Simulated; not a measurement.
# Mg2Ge (Fm-3m): zone-centre modes against carrier density, part 2 of 2

Aim: how far do free carriers move the optical modes of Mg2Ge (Fm-3m)?

DFT LDA, scalar-relativistic, plane waves, PAW; PAW set soft_1.

So far. Step 3 (Tight relaxation): The forces vanish by symmetry and the pressure is 0.004 GPa, within the tolerances set. The cell now holds 20.70 Å³/atom.

The database entry behind the starting cell differs from later determinations by our own check (0.1 to 0.3 % short, probably kX units), so it need not match the best structure at ambient conditions.

## 4. Ground state of a member: no carriers

The cell of the neutral crystal is kept with no carriers. The bands are sampled on 30×30×30 points with Fermi-Dirac filling of 0.03 eV.

input.yaml

```yaml
crystal:
  lattice:
    - [0.0, 3.1432951139, 3.1432951139]
    - [3.1432951139, 0.0, 3.1432951139]
    - [3.1432951139, 3.1432951139, 0.0]
  atoms:
    - { symbol: Mg, position: [0.25, 0.25, 0.25] }
    - { symbol: Mg, position: [0.75, 0.75, 0.75] }
    - { symbol: Ge, position: [0.0, 0.0, 0.0] }
kpoints:
  mp_grid: { grid: [30, 30, 30] }
hamiltonian:
  xc: lda
  pseudopotentials: { kind: paw, paw: { folder: soft_1 }, xc_functional: pbe }
scf:
  occupations: { method: fermi_dirac, width: 0.03 }
output:
  forces: true
  stress: true
  eigenvalues: true
```

The run is started by

```sh
$ dft run input.yaml --threads 8 --pin off --max-ram 16384MiB --backend cpu --events-out ev --progress --plain --runs-dir out
```

Numbers of over 12 decimals in the logs are rounded to 6 here.

The log of the run:

```text
[...]
Crystal: 3 atoms, lattice volume = 62.113 Å³
Basis set: ecut = 420 eV, 1243 PW (Γ)
Bands: 21, of which v1, the nominal top of the filled ones, is band 17 counted from 1 (16 counted from 0)
Symmetry: 48 space group operations
[...]
k-points: 752 of 27000
[...]
SCF iter   1: F=—  HF=-8020.018321 eV  |F-HF|=—  |Δ(HF+E_count)|=         —  Δρ=3.28e-2  dr2=5.95e-1  ethr=3.10e-3  ⟨swp⟩=6.1  Hψ=71999  notcnv=0
[...]
SCF iter   7: F=-8019.872209 eV  HF=-8019.872209 eV  |F-HF|=1.99e-8  |Δ(HF+E_count)|=   9.64e-7  Δρ=3.99e-6  dr2=1.04e-8  ethr=2.94e-10  ⟨swp⟩=3.2  Hψ=65597  notcnv=0
SCF 1 converged in 7 iterations: F = -8019.872209 eV  dr2 = 1.04e-8
[...]
SCF converged after 7 iterations
Free energy (F): -8019.872209 eV
[...]
Internal energy: -8019.872117 eV  (E = F + TS)
E sigma→0 (E₀):  -8019.872163 eV
Entropy (-TS):   -0.000091 eV (-0.030 meV/atom)
Fermi energy:    7.142805 eV
[...]
--- Stress (GPa, compression-positive) ---
        0.006409       0.000000      -0.000000
        0.000000       0.006409       0.000000
       -0.000000      -0.000000       0.006409
  P = ⅓ Tr σ = 0.0064 GPa (0.064 kbar)
--- Band table (eV; the first three rows and the last of 752) ---
  k-point 0: bands = [... 13 lower, -2.9147, 7.0641, 7.0641, 7.0641, 8.2233, 9.9609, 9.9609, 9.9609]
  k-point 1: bands = [... 13 lower, -2.9049, 6.8864, 7.0509, 7.0509, 8.3598, 9.9786, 9.9852, 9.9852]
  k-point 2: bands = [... 13 lower, -2.8758, 6.5018, 7.0133, 7.0133, 8.6021, 10.0543, 10.0543, 10.0556]
  k-point 751: bands = [... 13 lower, -1.0989, 3.1816, 3.4085, 4.2790, 9.7821, 10.6336, 10.9962, 11.2824]
```

Wall time 6.2 s (8 threads of Arm Neoverse V1, shared host); peak memory 0.91 GiB; 47 s of CPU time.

Reading the cycles: dr2 is the Hartree energy of the density residual (eV), the measure of convergence; HF is the Harris–Foulkes estimate of the energy, which meets the free energy F at convergence.

The forces vanish by symmetry.

## 5. Modes of this member: no carriers

Phonons follow from the second derivative of the energy, found here by linear response.

The zone-centre modes follow for no carriers.

input.yaml: that of step 4 with these lines changed.

```diff
@@ -17,4 +17,4 @@
 output:
-  forces: true
-  stress: true
   eigenvalues: true
+phonons:
+  method: dfpt
```

The log of the run:

```text
zone centre: on kpoints.mp_grid the ground state, and the responses unless they are solved on pairs of k-points, stand on 1992 of the mesh's 27000 k-points, reduced under 8 symmetry operations, with k and −k counted as one. Each operation leaves every solved displacement unchanged or reverses it
[...]
Crystal: 3 atoms, lattice volume = 62.113 Å³
Basis set: ecut = 420 eV, 1243 PW (Γ), exchange–correlation on 60×60×60 points (8 copies of the dense FFT grid, shifted against one another)
Bands: 21, of which v1, the nominal top of the filled ones, is band 17 counted from 1 (16 counted from 0)
Symmetry: 48 space group operations
k-points: 1992 of 27000 (irreducible under 8 space group operations, time reversal used)
[...]
SCF iter   1: F=—  HF=-8020.018303 eV  |F-HF|=—  |Δ(HF+E_count)|=         —  Δρ=3.28e-2  dr2=5.95e-1  ethr=3.10e-3  ⟨swp⟩=6.1  Hψ=190911  notcnv=0
[...]
SCF iter   9: F=-8019.872210 eV  HF=-8019.872210 eV  |F-HF|=0.00e0  |Δ(HF+E_count)|=  3.18e-11  Δρ=2.96e-8  dr2=2.48e-13  ethr=1.00e-12  ⟨swp⟩=6.0  Hψ=186981  notcnv=0
SCF 1 converged in 9 iterations: F = -8019.872210 eV  dr2 = 2.48e-13
[...]
DFPT response loops at Γ: preconditioner auto → Kerker (q_TF=auto, 2.468 Å⁻¹) (partly filled bands, converged f_vac=0.023); β = 1.00, the filter's whole step (`scf.mixing.beta` (0.50) is not read by the response loops under this deck's `scf.mixing.preconditioner`; to damp them name `kerker` or `kerker_dos`, under which they read `scf.mixing.beta`, and type it under 1.00, their step now; both keys bind the ground state too); Broyden in place of MSR1
SCF converged after 9 iterations
Free energy (F): -8019.872210 eV
[...]
Internal energy: -8019.872118 eV  (E = F + TS)
E sigma→0 (E₀):  -8019.872164 eV
Entropy (-TS):   -0.000091 eV (-0.030 meV/atom)
Fermi energy:    7.142774 eV
[...]
--- Band table (eV; the first three rows and the last of 1992) ---
  k-point 0: bands = [... 13 lower, -2.9148, 7.0640, 7.0640, 7.0640, 8.2233, 9.9609, 9.9609, 9.9609]
  k-point 1: bands = [... 13 lower, -2.9050, 6.8864, 7.0509, 7.0509, 8.3598, 9.9786, 9.9852, 9.9852]
  k-point 2: bands = [... 13 lower, -2.8758, 6.5017, 7.0132, 7.0132, 8.6020, 10.0542, 10.0542, 10.0556]
  k-point 1991: bands = [... 13 lower, -1.0990, 3.1816, 3.4084, 4.2790, 9.7821, 10.6336, 10.9962, 11.2824]
--- Phonons (Γ-DFPT): 2 representative perturbations + reference, on 1992 of 27000 k-points (Σ response iterations 6) ---
  k mesh reduced under 8 symmetry operations, with k and −k counted as one. Each operation leaves every solved displacement unchanged or reverses it
  ASR residual: 2.471e-5 → 0.000e0 eV/Å²; symmetrization residual: 1.902e-6 eV/Å²
  ASR residual per site (eV/Å²): 2.47e-5 2.47e-5 1.46e-5
  Γ frequencies (cm⁻¹): 0.00 0.00 0.00 221.83 221.83 221.83 260.21 260.21 260.21
  non-analytic LO–TO correction: not included (Born effective charges unavailable; polar crystals: no LO–TO splitting at Γ)
```

Run time: 1.7 min. Hardware: 8 threads; peak memory 6.6 GiB.

This step gave:

```yaml
sum_rule_residual_before_enforcement: 2.47e-5 eV/Å²
point_group: m-3m
highest_optical_mode_at_the_zone_centre_no_lo_to_term: 260.2 cm⁻¹
lowest_optical_zone_centre_mode: 221.8 cm⁻¹
```

Without the LO-TO term. Patterns of degenerate modes are one choice out of their space. Modes at Γ, with each element's share of the kinetic energy:

```
mode  frequency (cm⁻¹)  symmetry  Mg %  Ge %
   1               0.0  acoustic    40    60
   2               0.0  acoustic    40    60
   3               0.0  acoustic    40    60
   4             221.8       T1u    60    40
   5             221.8       T1u    60    40
   6             221.8       T1u    60    40
   7             260.2       T2g   100     0
   8             260.2       T2g   100     0
   9             260.2       T2g   100     0
```

Displacements in mode 5 (221.8 cm⁻¹), the largest set to 1:
```
Mg1  0.00 -0.06 -1.00
Mg2  0.00 -0.06 -1.00
Ge3  0.00  0.04  0.67
```

Displacements in mode 7 (260.2 cm⁻¹), the largest set to 1:
```
Mg1  0.00  0.01  1.00
Mg2  0.00 -0.01 -1.00
Ge3  0.00  0.00  0.00
```

Without the LO-TO term the lowest optical mode is real, 222 cm⁻¹, and the highest lies at 260.2 cm⁻¹.

## 6. Ground state of a member: 15 × 10²⁰ electrons per cm³

The cell of the neutral crystal is kept with 15 × 10²⁰ electrons per cm³, balanced by a uniform background. The bands are sampled on 30×30×30 points with Fermi-Dirac filling of 0.03 eV.

input.yaml: that of step 5 with these lines changed.

```diff
@@ -9,2 +9,3 @@
     - { symbol: Ge, position: [0.0, 0.0, 0.0] }
+total_charge: -0.09317
 kpoints:
@@ -17,4 +18,4 @@
 output:
+  forces: true
+  stress: true
   eigenvalues: true
-phonons:
-  method: dfpt
```

The log of the run:

```text
[...]
Crystal: 3 atoms, lattice volume = 62.113 Å³
Basis set: ecut = 420 eV, 1243 PW (Γ)
Bands: 22, of which v1, the nominal top of the filled ones, is band 17 counted from 1 (16 counted from 0)
Symmetry: 48 space group operations
[...]
k-points: 752 of 27000
[...]
k-point 0: bands = [... 13 lower, -2.9540, 7.0241, 7.0241, 7.0241, 8.1797, 9.9221, 9.9221, 9.9221, ... 1 higher]
  k-point 1: bands = [... 13 lower, -2.9442, 6.8462, 7.0109, 7.0109, 8.3165, 9.9398, 9.9464, 9.9464, ... 1 higher]
  k-point 2: bands = [... 13 lower, -2.9150, 6.4613, 6.9733, 6.9733, 8.5592, 10.0155, 10.0155, 10.0165, ... 1 higher]
  k-point 751: bands = [... 13 lower, -1.1382, 3.1422, 3.3691, 4.2384, 9.7382, 10.5943, 10.9565, 11.2430, ... 1 higher]
[key lines of the parts left out:]
SCF converged after 9 iterations
Free energy (F): -8019.174093 eV
Fermi energy:    7.651343 eV
P = ⅓ Tr σ = -0.8236 GPa (-8.236 kbar)
```

It took 8.4 s on 8 threads; peak memory 0.92 GiB.

The forces vanish by symmetry.

## 7. Modes of this member: 15 × 10²⁰ electrons per cm³

The zone-centre modes follow for 15 × 10²⁰ electrons per cm³.

input.yaml: that of step 6 with these lines changed.

```diff
@@ -18,4 +18,4 @@
 output:
-  forces: true
-  stress: true
   eigenvalues: true
+phonons:
+  method: dfpt
```

The log of the run:

```text
[...]
Crystal: 3 atoms, lattice volume = 62.113 Å³
Basis set: ecut = 420 eV, 1243 PW (Γ), exchange–correlation on 60×60×60 points (8 copies of the dense FFT grid, shifted against one another)
Bands: 22, of which v1, the nominal top of the filled ones, is band 17 counted from 1 (16 counted from 0)
Symmetry: 48 space group operations
k-points: 1992 of 27000 (irreducible under 8 space group operations, time reversal used)
[...]
k-point 2: bands = [... 13 lower, -2.9150, 6.4614, 6.9733, 6.9733, 8.5592, 10.0155, 10.0155, 10.0165, ... 1 higher]
  k-point 1991: bands = [... 13 lower, -1.1381, 3.1422, 3.3691, 4.2385, 9.7382, 10.5943, 10.9565, 11.2431, ... 1 higher]
[...]
ASR residual: 3.913e-5 → 0.000e0 eV/Å²; symmetrization residual: 1.102e-7 eV/Å²
  ASR residual per site (eV/Å²): 2.48e-5 2.48e-5 3.91e-5
  Γ frequencies (cm⁻¹): 0.00 0.00 0.00 220.22 220.22 220.22 253.67 253.67 253.67
[...]
[key lines of the parts left out:]
SCF converged after 11 iterations
Free energy (F): -8019.174094 eV
Fermi energy:    7.651338 eV
```

Wall time 2 min (8 threads); peak memory 6.6 GiB; 14 min of CPU time.

This step gave:

```yaml
sum_rule_residual_before_enforcement: 3.91e-5 eV/Å²
highest_optical_mode_at_the_zone_centre_no_lo_to_term: 253.7 cm⁻¹
lowest_optical_zone_centre_mode: 220.2 cm⁻¹
```

Without the LO-TO term. Patterns of degenerate modes are one choice out of their space. Modes at Γ, with each element's share of the kinetic energy:

```
mode  frequency (cm⁻¹)  symmetry  Mg %  Ge %
   1               0.0  acoustic    40    60
   2               0.0  acoustic    40    60
   3               0.0  acoustic    40    60
   4             220.2       T1u    60    40
   5             220.2       T1u    60    40
   6             220.2       T1u    60    40
   7             253.7       T2g   100     0
   8             253.7       T2g   100     0
   9             253.7       T2g   100     0
```

Without the LO-TO term the lowest optical mode is real, 220 cm⁻¹, and the highest lies at 253.7 cm⁻¹.

Between step 5 and this run (carriers 15 × 10²⁰ cm⁻³) the value for the highest optical mode at the zone centre (no LO-TO term) moves from 260 cm⁻¹ to 254 cm⁻¹ (-3 %).

## 8. A check on a coarser mesh: 2 × 10²⁰ electrons per cm³

To see what the mesh is worth, the run for 2 × 10²⁰ electrons per cm³ is repeated on 24×24×24 points.

input.yaml: that of step 7 with these lines changed.

```diff
@@ -9,5 +9,5 @@
     - { symbol: Ge, position: [0.0, 0.0, 0.0] }
-total_charge: -0.09317
+total_charge: -0.012423
 kpoints:
-  mp_grid: { grid: [30, 30, 30] }
+  mp_grid: { grid: [24, 24, 24] }
 hamiltonian:
```

The log of the run:

```text
[...]
Crystal: 3 atoms, lattice volume = 62.113 Å³
Basis set: ecut = 420 eV, 1243 PW (Γ), exchange–correlation on 60×60×60 points (8 copies of the dense FFT grid, shifted against one another)
Bands: 22, of which v1, the nominal top of the filled ones, is band 17 counted from 1 (16 counted from 0)
Symmetry: 48 space group operations
k-points: 1063 of 13824 (irreducible under 8 space group operations, time reversal used)
[...]
k-point 2: bands = [... 13 lower, -2.8595, 6.2748, 6.9811, 6.9811, 8.6954, 10.0968, 10.0968, 10.1274, ... 1 higher]
  k-point 1062: bands = [... 13 lower, -1.1041, 3.2863, 3.2863, 4.2676, 9.8658, 10.8921, 10.9487, 10.9487, ... 1 higher]
[...]
ASR residual: 4.795e-5 → 0.000e0 eV/Å²; symmetrization residual: 1.604e-6 eV/Å²
  ASR residual per site (eV/Å²): 4.80e-5 4.80e-5 1.91e-5
  Γ frequencies (cm⁻¹): 0.00 0.00 0.00 221.60 221.60 221.60 259.33 259.33 259.33
[...]
[key lines of the parts left out:]
SCF converged after 11 iterations
Free energy (F): -8019.781885 eV
Fermi energy:    7.339530 eV
```

It took 63 s on 8 threads; peak memory 3.6 GiB; 7.6 min of CPU time.

Numbers from this step:

| Item | Value |
| --- | --- |
| sum-rule residual before enforcement | 4.80e-5 eV/Å² |
| highest optical mode at the zone centre (no LO-TO term) | 259.3 cm⁻¹ |
| lowest optical zone-centre mode | 221.6 cm⁻¹ |

The highest mode comes at 259.3 cm⁻¹, against 259.3 cm⁻¹ on 30×30×30 points.

## 9. A check on a coarser mesh: 10 × 10²⁰ electrons per cm³

To see what the mesh is worth, the run for 10 × 10²⁰ electrons per cm³ is repeated on 24×24×24 points.

input.yaml: that of step 8 with these lines changed.

```diff
@@ -9,3 +9,3 @@
     - { symbol: Ge, position: [0.0, 0.0, 0.0] }
-total_charge: -0.012423
+total_charge: -0.062113
 kpoints:
```

The log of the run:

```text
[...]
Crystal: 3 atoms, lattice volume = 62.113 Å³
Basis set: ecut = 420 eV, 1243 PW (Γ), exchange–correlation on 60×60×60 points (8 copies of the dense FFT grid, shifted against one another)
Bands: 22, of which v1, the nominal top of the filled ones, is band 17 counted from 1 (16 counted from 0)
Symmetry: 48 space group operations
k-points: 1063 of 13824 (irreducible under 8 space group operations, time reversal used)
[...]
k-point 2: bands = [... 13 lower, -2.8807, 6.2529, 6.9595, 6.9595, 8.6725, 10.0758, 10.0758, 10.1061, ... 1 higher]
  k-point 1062: bands = [... 13 lower, -1.1253, 3.2650, 3.2650, 4.2458, 9.8421, 10.8709, 10.9274, 10.9274, ... 1 higher]
[...]
ASR residual: 3.109e-5 → 0.000e0 eV/Å²; symmetrization residual: 1.408e-6 eV/Å²
  ASR residual per site (eV/Å²): 3.11e-5 3.11e-5 2.04e-5
  Γ frequencies (cm⁻¹): 0.00 0.00 0.00 220.72 220.72 220.72 255.70 255.70 255.70
[...]
[key lines of the parts left out:]
SCF converged after 11 iterations
Free energy (F): -8019.410582 eV
Fermi energy:    7.567367 eV
```

Wall time 63 s (8 threads); peak memory 3.6 GiB; 7.6 min of CPU time.

This step gave:

| Quantity | Value |
| --- | --- |
| sum-rule residual before enforcement | 3.11e-5 eV/Å² |
| highest optical mode at the zone centre (no LO-TO term) | 255.7 cm⁻¹ |
| lowest optical zone-centre mode | 220.7 cm⁻¹ |

The highest mode comes at 255.7 cm⁻¹, against 255.6 cm⁻¹ on 30×30×30 points.

## 10. All members side by side

The members are set side by side, also those not shown above.

Electrons count positive and holes negative; without the LO-TO term; modes are tracked from the neutral crystal by their patterns, and those within 0.3 cm⁻¹ of each other stand once; the cell of the neutral crystal is kept and the atoms are relaxed where symmetry leaves them free; all runs use 30×30×30 k points and Fermi-Dirac smearing of 0.03 eV. Optical modes along the series:

```
carriers (10²⁰ cm⁻³)  mode 4 T1u (cm⁻¹)  mode 7 T2g (cm⁻¹)
                   0              221.8              260.2
                   1              221.7              259.9
                   2              221.6              259.3
                   4              221.4              258.2
                   6              221.2              257.2
                  10              220.7              255.6
                  15              220.2              253.7
```

## 11. What came out

```yaml
members: 7
mode_that_changes_most_in_cm_minus1: mode 7 T2g
its_frequency_without_carriers: 260.21 cm⁻¹
its_frequency_at_15_x_1e20_cm_minus3: 253.67 cm⁻¹
```

In words: At 15 × 10²⁰ electrons per cm³ the largest change in cm⁻¹ is that of mode 7 T2g, -6.54 cm⁻¹ from 260.21 cm⁻¹. At 2 and 10 × 10²⁰ cm⁻³ the coarser mesh moves the optical modes by up to 0.09 cm⁻¹, a measure of the error left by the mesh there. The response is adiabatic: the carriers follow the ions at once. Where they cannot, as for a zone-centre mode faster than their scattering, measured shifts differ, and line shapes are not given here. The background stands for dopants without their size, scattering or local bonds, and the cell is that of the neutral crystal, although carriers also change the volume at rest, which would shift the modes as well. With a gap of only 0.10 eV at this level, the filling puts some electrons and holes into the neutral crystal too. In a polar crystal the carriers also screen the field of the longitudinal modes, often the largest effect; only modes without that field are treated here. These are harmonic frequencies of a static lattice, with warm electrons: anharmonic shifts, linewidths and thermal expansion are left out. The PAW files were made for PBE; the program adapts parts of them to the functional of the run, but their partial waves stay those of PBE, an approximation that was not tested in this session. Only the zone centre was solved, so an instability at another wavevector cannot show here.

[Logs are printed without paths, hosts, clocks, repeated set-up lines and the standing remarks that a program may print on its own settings, such as how far it seeks lower states.]

[Hosts, paths, dates, database ids (printed as entryN), source tags and the programs' standing remarks are cut or masked in the printed files.]
